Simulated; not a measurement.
# SiC (P6_3mc): Li_Si, q = +1, part 2 of 2

Aim: the structure, spin and electronic states of Li_Si in SiC (P6_3mc) with charge +1. The model is a cell of 108 host atoms with 1 Si taken out and 1 Li put in.

Plane-wave PAW DFT, r2SCAN; relaxation and single points of a defect supercell at fixed charge in a uniform background.

So far: The starting structure; Relaxation, r2SCAN.

## Step 2: Relaxation, r2SCAN (continued)

Level of this step: plane-wave PAW DFT, r2SCAN; relaxation of all atoms of a defect supercell at fixed charge in a uniform background; PAW set soft_1.

The steps of the relaxation:

| step | energy less that of the first step (eV) | largest force component (eV/Å) |
| --- | --- | --- |
| 1 | 0.0000 | 3.0235 |
| 2 | -3.8519 | 1.4406 |
| 3 | -4.8127 | 0.7466 |
| 4 | -4.9356 | 0.2388 |
| 5 | -4.9581 | 0.0908 |
| 6 | -4.9618 | 0.0159 |
| 7 | -4.9618 | 0.0158 |

The atoms that moved most (Å, from the sites as typed, ahead of the random displacement):

| atom | dx | dy | dz | length |
| --- | --- | --- | --- | --- |
| C107 | 0.181 | 0.111 | 0.083 | 0.228 |
| C59 | -0.005 | -0.212 | 0.083 | 0.228 |
| C104 | -0.018 | 0.012 | -0.215 | 0.216 |
| C71 | -0.167 | 0.097 | 0.067 | 0.205 |
| Li101 | 0.086 | -0.052 | -0.034 | 0.107 |
| Si62 | -0.036 | 0.022 | -0.019 | 0.046 |
| Si51 | 0.002 | -0.003 | 0.040 | 0.040 |
| Si99 | 0.002 | -0.001 | 0.040 | 0.040 |

The largest force component ends at 0.0158 eV/Å, within the tolerance of 0.02 eV/Å. The energy fell by 4.96 eV, counted from the randomly displaced start.

Neighbours of Li101 at the end:

| atom | distance (Å) |
| --- | --- |
| C104 | 2.078 |
| C59 | 2.079 |
| C107 | 2.083 |
| C71 | 2.198 |
| Si89 | 2.998 |
| Si29 | 3.002 |
| Si50 | 3.051 |
| Si98 | 3.053 |
| Si53 | 3.099 |
| Si5 | 3.104 |

## Step 3: Single point on the relaxed structure

The relaxed structure is kept and the sampling changed to a 2×2×2 shifted mesh. This run also reports how far each state near the gap is spread, and the spin density at the nuclei.

The sampling is now a 2×2×2 shifted mesh.

Contents of qp1_M2.point/input.yaml:

```yaml
crystal:
  checkpoint: "../qp1_M2.relax.run"
  host: checkpoint
total_charge: 1
basis:
  ecutwfc: 500
  xc_grid: 2
hamiltonian:
  xc: r2scan
  pseudopotentials: { kind: paw, paw: { folder: soft_1 } }
kpoints:
  mp_grid: { grid: [2, 2, 2], shift: [0.5, 0.5, 0.5] }
magnetization:
  spin_polarized: true
  initial_magnetization: 2
  spin_locking: { lock_magnetization: hard }
scf:
  occupations: { method: fermi_dirac, width: 0.01 }
  max_iter: 60
output:
  forces: true
  eigenvalues: true
  charged_corrections:
    epsilon: [7.09, 7.09, 7.35]
    static_epsilon: [10.43, 10.43, 10.95]
    defect_position: [0.666667, 0.666667, 0.499722]
  eigenstates: { localisation: true }
  populations: true
  efg: {}
  band_densities: [{ bands: [v1, v1] }, { bands: [c1, c1] }]
  write_density: true
  write_potential: true
  volumetric_format: npy
  elf: true
checkpoint:
  read: "../qp1_M2.relax.run"
  write: "../qp1_M2.point.run"
  compress: false
  write_wavefunctions: false
  write_every: 100000
```

On the command line:

```sh
dft run input.yaml --threads 4 --pin off --max-ram 15073MiB --backend cpu --events-out ev --progress --plain --runs-dir out
```

Numbers of over 12 decimals in the logs are rounded to 6 here.

What it wrote:

```text
[...]
crystal.checkpoint: the structure is that of <dir>, a `relax` run, at its step 7: its result, under r2scan at a charge of 1 e; 108 atoms read, 0 with a starting moment; crystal.structure_sha256 for this input is
[...]
Crystal: 108 atoms, lattice volume = 1116.095 Å³
Basis set: ecut = 500 eV, 28399 PW (Γ), exchange–correlation on 144×144×240 points (8 copies of the dense FFT grid, shifted against one another)
Bands: 324, of which v1, the nominal top of the filled ones, is band 215 counted from 1 (214 counted from 0)
Symmetry: 1 space group operations
[...]
k-points: 4 of 8 (time reversal used)
[...]
Stability of the state it starts from, as read at its close in the collinear treatment: not read, because the mixer in use, unlike msr1, does not test its closes by its own steps (another_mixer); its run was given moments
Starting moments: Σ|m| = 2 μB on 108 of 108 sites; this step starts from the density that it was given
[...]
SCF iter  10: F=-47701.940805 eV  HF=-47701.940805 eV  |F-HF|=7.19e-9  |Δ(HF+E_count)|=  2.84e-10  Δρ=8.72e-7 (↑8.59e-7 ↓8.72e-7)  dr2=2.48e-8  dr2_τ=1.38e-10  dr2_m=5.21e-10  M=2.000 μB ∫|m|=3.662 μB  ethr=2.21e-11  ⟨swp⟩=8.0  Hψ=12819  notcnv=0
SCF 1 converged in 10 iterations: F = -47701.940805 eV  dr2 = 2.48e-8
[...]
this state was not tested for a lower state beside it, because the mixer in use, unlike msr1, does not test its closes by its own steps (another_mixer; see scf.mixing.algorithm and scf.lower_state_search)
SCF converged after 10 iterations
Magnetization: 2.0000 μB (216.0000 up, 214.0000 down)
Absolute magnetization: 3.6727 μB (∫|ρ↑−ρ↓|, with the PAW one-centre terms)
[...]
Per-site moments (μB) at R_I (Å): [(-3.9063744381868675e-6, 0.775348), (-0.000547469, 0.775798), (-0.00119131, 0.775250), [... 105 left out ...]
Free energy (F): -47701.940805 eV
[...]
Internal energy: -47701.940805 eV  (E = F + TS)
E sigma→0 (E₀):  -47701.940805 eV
Entropy (-TS):   -0.000000 eV (-0.000 meV/atom)
Fermi energy:    9.391824 (↑ 9.549969, ↓ 9.375070) eV
[...]
--- Forces (eV/Å), atoms counted from 1 ---
  atom   1  Si     0.03927215    -0.02695483     0.03581908
  atom   2  Si    -0.05007548     0.03343611     0.02454762
  [... 2 atoms left out ...]
  atom   5  Si    -0.06567458    -0.02449052    -0.04924138
  [... 23 atoms left out ...]
  atom  29  Si     0.03213242     0.01124112     0.04436092
  [... 29 atoms left out ...]
  atom  59  C      0.04890610    -0.00729321     0.03321826
  [... 5 atoms left out ...]
  atom  65  Si     0.05579608    -0.03340552     0.03079754
  [... 5 atoms left out ...]
  atom  71  C     -0.16908296     0.08585378    -0.00909548
  [... 5 atoms left out ...]
  atom  77  Si     0.05535137    -0.01831604     0.02434419
  [... 11 atoms left out ...]
  atom  89  Si     0.01365963    -0.03505853     0.03398126
  [... 11 atoms left out ...]
  atom 101  Li     0.00738961     0.00828307     0.00698521
  [... 2 atoms left out ...]
  atom 104  C      0.06669659    -0.05683530    -0.12689351
  [... 2 atoms left out ...]
  atom 107  C      0.02438428    -0.05157188     0.02172201
  [... 1 atom left out ...]
  max |Σ_I F_I| component: 5.86e-2 eV/Å
--- PAW observables at the nuclei: V_zz in 10²¹ V/m², potentials from the cell's mean, atoms counted from 1 ---
  [... 8 lines on atoms farther from the defect left out ...]
  atom   5  Si V_zz =    +0.946782   η = 0.9755   by run symmetry: allowed
            electrostatic potential = -1361.346752 V   contact ρ = 12850.701661 e/Å³   contact ρ_s (e/Å³): all electrons -0.192575, valence -0.178213
  [... 46 lines on atoms farther from the defect left out ...]
  atom  29  Si V_zz =    +1.486167   η = 0.3715   by run symmetry: allowed
[...]
atom  59  C  V_zz =    +3.433740   η = 0.0369   by run symmetry: allowed
[...]
atom  65  Si V_zz =    +1.511607   η = 0.3419   by run symmetry: allowed
[...]
atom  71  C  V_zz =    +4.522021   η = 0.0159   by run symmetry: allowed
[...]
atom  77  Si V_zz =    +1.515163   η = 0.3503   by run symmetry: allowed
[...]
atom  89  Si V_zz =    +1.487967   η = 0.3757   by run symmetry: allowed
[...]
atom 101  Li V_zz =    +0.094691   η = 0.0848   by run symmetry: allowed
[...]
atom 104  C  V_zz =    +3.531564   η = 0.0016   by run symmetry: allowed
[...]
atom 107  C  V_zz =    +3.441025   η = 0.0363   by run symmetry: allowed
[...]
F Makov-Payne    = n/a  (the rows are of the electrons' constant alone; dft place-levels tells what screens the charge)
[...]
--- Band table (eV; the first three rows and the last of 8) ---
[...]
[... further k-points left out ...]
--- Löwdin populations: 108 sites ---
  site symbol       q [e]    m [muB]
     0     Si      2.9251     0.0000
     1     Si      2.9247    -0.0015
  [... 2 atoms left out ...]
     4     Si      2.9455    -0.0243
  [... 23 atoms left out ...]
    28     Si      2.9542    -0.0317
  [... 29 atoms left out ...]
    58      C      4.8613     0.6860
  [... 5 atoms left out ...]
    64     Si      2.9483     0.0260
  [... 5 atoms left out ...]
    70      C      4.8130    -0.5508
  [... 5 atoms left out ...]
    76     Si      2.9482     0.0261
  [... 11 atoms left out ...]
    88     Si      2.9541    -0.0317
  [... 11 atoms left out ...]
   100     Li      2.2525     0.0323
  [... 2 atoms left out ...]
   103      C      4.8606     0.7157
  [... 2 atoms left out ...]
   106      C      4.8602     0.6867
  [... 1 atom left out ...]
  spilling = 0.010144 (of n_electrons = 430.000000)
--- Band densities, each state counted as filled ---
  window                                       electrons  max residual (eV)  cut levels
  bands: [v1, v1]                    1.000000 + 1.000000             3.4e-4           0
  bands: [c1, c1]                    1.000000 + 1.000000             2.8e-4           0
```

The job ended after 9 min (4 threads of Arm Neoverse V1, shared host; peak memory 9.2 GiB).

Under r2SCAN at a 2×2×2 shifted mesh the largest force component on this structure is 0.17 eV/Å, so it isn't at rest in these settings.

From eigenstates.tsv, first k-point; energies on the run's zero. The participation number counts the atoms that a state is spread over, of 108; bands count from 0.

| spin | band | energy (eV) | occupation | participation | largest share on | share |
| --- | --- | --- | --- | --- | --- | --- |
| down | 208 | 8.542 | 1.00 | 71.0 | C48 | 0.03 |
| down | 209 | 8.618 | 1.00 | 73.2 | C103 | 0.03 |
| down | 210 | 8.715 | 1.00 | 72.5 | C7 | 0.03 |
| down | 211 | 8.785 | 1.00 | 67.2 | C24 | 0.04 |
| down | 212 | 8.890 | 1.00 | 73.3 | C36 | 0.03 |
| down | 213 | 8.991 | 1.00 | 79.1 | C48 | 0.02 |
| down | 214 | 9.748 | 0.00 | 12.5 | C104 | 0.16 |
| down | 215 | 9.895 | 0.00 | 9.3 | C107 | 0.24 |
| down | 216 | 10.225 | 0.00 | 8.9 | C104 | 0.27 |
| down | 217 | 12.199 | 0.00 | 98.3 | Si64 | 0.02 |
| down | 218 | 12.234 | 0.00 | 99.9 | Si4 | 0.02 |
| up | 210 | 8.583 | 1.00 | 70.4 | C107 | 0.04 |
| up | 211 | 8.636 | 1.00 | 61.5 | C106 | 0.04 |
| up | 212 | 8.804 | 1.00 | 75.1 | C19 | 0.03 |
| up | 213 | 8.826 | 1.00 | 64.5 | C107 | 0.03 |
| up | 214 | 8.860 | 1.00 | 64.2 | C60 | 0.04 |
| up | 215 | 9.019 | 1.00 | 71.9 | C104 | 0.03 |
| up | 216 | 9.901 | 0.00 | 4.7 | C71 | 0.44 |
| up | 217 | 12.177 | 0.00 | 99.4 | Si64 | 0.02 |
| up | 218 | 12.208 | 0.00 | 99.7 | Si4 | 0.02 |
| up | 219 | 12.477 | 0.00 | 96.6 | Si3 | 0.02 |
| up | 220 | 12.494 | 0.00 | 94.5 | Si15 | 0.02 |

Under r2SCAN at the first k-point of a 2×2×2 shifted mesh, the highest filled state is spin up, spread over 72 of 108 atoms, and the lowest empty one, 0.73 eV above it, is spin down, spread over 12 of 108 atoms.

Löwdin populations of the atoms near the centre, and their excess over far atoms of the same element, which can also hold differences between inequivalent host sites (the log counts sites from 0):

| atom | distance from the centre (Å) | electrons | excess |
| --- | --- | --- | --- |
| Li101 | 0.11 | 2.252 | - |
| C71 | 2.09 | 4.813 | -0.159 |
| C104 | 2.11 | 4.861 | -0.112 |
| C107 | 2.11 | 4.860 | -0.112 |
| C59 | 2.11 | 4.861 | -0.111 |
| Si29 | 3.09 | 2.954 | 0.020 |
| Si89 | 3.09 | 2.954 | 0.020 |
| Si77 | 3.09 | 2.948 | 0.014 |

The largest moments in the atoms' spheres: C104 0.36, C107 0.35, C59 0.35, C71 -0.27, C11 0.07, Li101 0.07 μB.

Contact couplings A = (2/3) μ0 ge μB gN μN ρs / (2S h), for each element's most abundant magnetic isotope:

| atom | isotope | distance from the centre (Å) | contact spin density (e/Å³) | A (MHz) |
| --- | --- | --- | --- | --- |
| Li101 | 7Li | 0.11 | 0.359 | 46.2 |
| C104 | 13C | 2.11 | 0.503 | 41.9 |
| C107 | 13C | 2.11 | 0.485 | 40.4 |
| C59 | 13C | 2.11 | 0.485 | 40.4 |
| C71 | 13C | 2.09 | -0.324 | -27.0 |
| Si29 | 29Si | 3.09 | -0.271 | 17.9 |
| Si89 | 29Si | 3.09 | -0.271 | 17.8 |
| Si62 | 29Si | 3.12 | -0.238 | 15.7 |
| Si98 | 29Si | 3.11 | -0.237 | 15.6 |
| C11 | 13C | 4.74 | 0.186 | 15.5 |

Spin density in the ac plane at fractional y = 0.667, through the centre, with atoms of Si and C and Li within 0.45 Å of it.

Ten even steps from '_' (-0.05 e/Å³) to '@' (0.47 e/Å³), each cell a mean:
```
____________________________________________________
__________________________________....______________
..______________....____________......____________..
..______________....______________....______________
____________________________________________________
____________________________________________________
________________________________________....________
__________________________________________....______
________________________......______________________
______..______....____....________..........______..
____......____..........__________............______
__........______........__________........::..______
____....____________....________..............______
..________________________......------::....______..
....________________..______..::**@@**::..________..
..________________......______..==##==..______......
____________________________....--++==::..__________
______________________________..........______..____
________________________......__________........____
____________________________________________________
____________________________________________________
____________________________________________________
____________________________________________________
____________________________________________________
```
Columns run along a (9.2 Å), rows up along c (15.1 Å). Atoms in or near the plane, at fractional coordinates: Si at (0.00, 0.50), Si at (0.00, 0.00), C at (0.00, 0.87), C at (0.00, 0.37), Si at (0.33, 0.50), Si at (0.33, 0.00), C at (0.33, 0.87), C at (0.33, 0.37), Li at (0.67, 0.50), Si at (0.67, 0.00), C at (0.67, 0.87), C at (0.67, 0.36).

Valence density in the ac plane at fractional y = 0.667, through the centre, with atoms of Si and C and Li within 0.45 Å of it. It is the smooth field of the valence electrons, not physical close to the nuclei.

Ten steps, logarithmic in the rise over the least value, from '0' (0.0 e/Å³) to '9' (4.2 e/Å³), each cell a mean:
```
44433344444433344444333344
66421245665321246665312356
77643457777543467776433567
77654457776544567776544567
44433334444333344444333344
01234321011334321012343321
02355542112455531113455431
12456543113466542123566532
01344432112344421012344321
12233322112333210001233321
34445444334444321111234444
24555554334543216995234543
44433344444321115984112344
66421245665321123433111356
77643457777533457776433567
77644467776544567776544567
44433344444333445554433344
01234321111233321112333321
02355542112455531013455431
12456543113466542123566532
11344432112344421012344321
12233322112333322112333321
34445444334455444344455443
24555554334555554235555543
```
Columns run along a (9.2 Å), rows up along c (15.1 Å). Atoms in or near the plane, at fractional coordinates: Si at (0.00, 0.50), Si at (0.00, 0.00), C at (0.00, 0.87), C at (0.00, 0.37), Si at (0.33, 0.50), Si at (0.33, 0.00), C at (0.33, 0.87), C at (0.33, 0.37), Li at (0.67, 0.50), Si at (0.67, 0.00), C at (0.67, 0.87), C at (0.67, 0.36).

ELF of down spins in the ac plane at fractional y = 0.667, through the centre, with atoms of Si and C and Li within 0.45 Å of it. It is the smooth field of the valence electrons, not physical close to the nuclei.

Values in units of 1e-1, 13 rows by 16 columns, each cell a mean:
```
6.5 4.8 2.4 3.0 5.4 6.6 5.4 3.0 2.4 4.7 6.4 6.0 3.9 2.1 3.8 6.0
4.4 7.6 4.1 5.5 7.2 3.9 7.1 5.6 4.1 7.5 4.6 5.9 7.0 3.5 6.9 6.1
3.8 4.2 3.6 3.9 4.1 3.8 4.1 3.9 3.6 4.1 3.8 4.0 4.1 3.5 4.1 4.0
0.5 3.8 7.5 6.8 2.3 0.4 2.3 6.7 7.5 3.9 0.6 1.2 5.4 7.8 5.6 1.1
0.7 3.4 5.9 5.4 2.2 0.5 2.1 5.2 5.9 3.5 0.8 1.3 4.6 6.0 4.4 1.2
2.2 4.4 5.3 5.3 3.6 1.8 3.7 5.1 5.5 3.8 0.7 0.5 2.4 5.6 5.6 3.1
3.6 5.3 5.4 5.8 4.5 3.6 4.3 5.6 5.3 2.0 4.7 5.1 0.7 4.6 6.1 3.9
7.0 6.3 2.1 3.4 7.1 6.9 7.1 3.5 2.0 4.0 2.2 3.4 3.9 1.8 5.2 7.2
5.0 7.3 4.3 5.7 7.0 4.6 7.0 5.4 4.7 7.8 3.2 5.4 7.2 3.8 6.7 6.1
0.9 2.3 5.0 4.2 1.6 0.9 1.6 4.2 4.9 2.4 0.8 1.0 3.4 5.2 3.2 1.1
0.8 4.9 8.4 7.7 3.0 0.6 3.1 7.8 8.3 4.8 0.9 1.6 6.6 8.6 6.6 1.6
0.9 2.5 4.0 3.7 1.7 0.8 1.8 3.7 4.0 2.4 0.9 1.3 3.1 4.2 3.1 1.2
3.1 6.5 6.8 7.0 5.3 2.8 5.3 7.0 6.8 6.5 3.1 4.1 7.0 6.6 7.1 3.9
```
Columns run along a (9.2 Å), rows up along c (15.1 Å). Atoms in or near the plane, at fractional coordinates: Si at (0.00, 0.50), Si at (0.00, 0.00), C at (0.00, 0.87), C at (0.00, 0.37), Si at (0.33, 0.50), Si at (0.33, 0.00), C at (0.33, 0.87), C at (0.33, 0.37), Li at (0.67, 0.50), Si at (0.67, 0.00), C at (0.67, 0.87), C at (0.67, 0.36).

From the caveats of place-levels on the r2SCAN run of this state at a 2×2×2 shifted mesh, each cut to its opening words:

- charge +1 (2 μB): it parts from the run at its places by a charge that spreads by about 1.4 Å along one vector (1.4 Å or more is wide), by its potential at epsilon [7.09, 7.09, [...]
- charge +1 (2 μB): flagged: stability check not made

## Step 4: What came out

| Property | Result |
| --- | --- |
| charge | +1 |
| total moment | 2.00 μB, locked in the input |
| energy gained in the first finished relaxation of this state as set up | 4.96 eV, from the randomly displaced start |
| largest displacement from the ideal sites | 0.23 Å |
| neighbours of Li101 | C 2.08, C 2.08, C 2.08, C 2.20, Si 3.00, Si 3.00, Si 3.05, Si 3.05 Å |
| move of Li101 off its site | 0.11 Å |
| highest filled state at the first k-point | spin up, spread over 72 of 108 atoms |
| lowest empty state at the first k-point | 0.73 eV above it, spin down, spread over 12 of 108 atoms |
| largest moment in an atom's sphere | 0.36 μB on C104; 2 others come within a tenth of that |

What this shows: At charge +1 the cell relaxes by 4.96 eV from its start (a figure that depends in part on that start) in its first finished relaxation; after the last one (r2SCAN) atoms stand up to 0.23 Å from the ideal sites; at the first k-point the highest filled state is spread over 72 of 108 atoms and the lowest empty one lies 0.73 eV above it. place-levels (r2SCAN) holds charge +1 at 2 μB (lowest) and 0 μB (0.36 eV over the lowest), and puts (+1/0) at -0.02 eV above the valence top, with a gap of 2.37 eV. The energy fell by 4.962 eV from the randomly displaced start; against the sites as typed, C107 ends farthest off, by 0.23 Å. Against a neutral run at the same places, place-levels reads the difference in charge as wide (1.41 Å where it is widest against the cell, wide from 1.39 Å); the carrier so read can be that of either run. Keep in mind: r2SCAN makes the gap too small and tends to spread out bound carriers; force components of up to 0.17 eV/Å remain in a run at the final settings.

[Logs are printed without paths, hosts, clocks, repeated set-up lines and the standing remarks that a program may print on its own settings, such as how far it seeks lower states.]

[Hosts, paths, dates, database ids (printed as entryN), source tags and the programs' standing remarks are cut or masked in the printed files.]

[A defect's name tells the site on which it was built; relaxed atoms can leave that site.]

[For some hosts the program warned that the k-mesh of the response run may be too coarse for force constants and the static dielectric constant; such warnings are not shown here.]
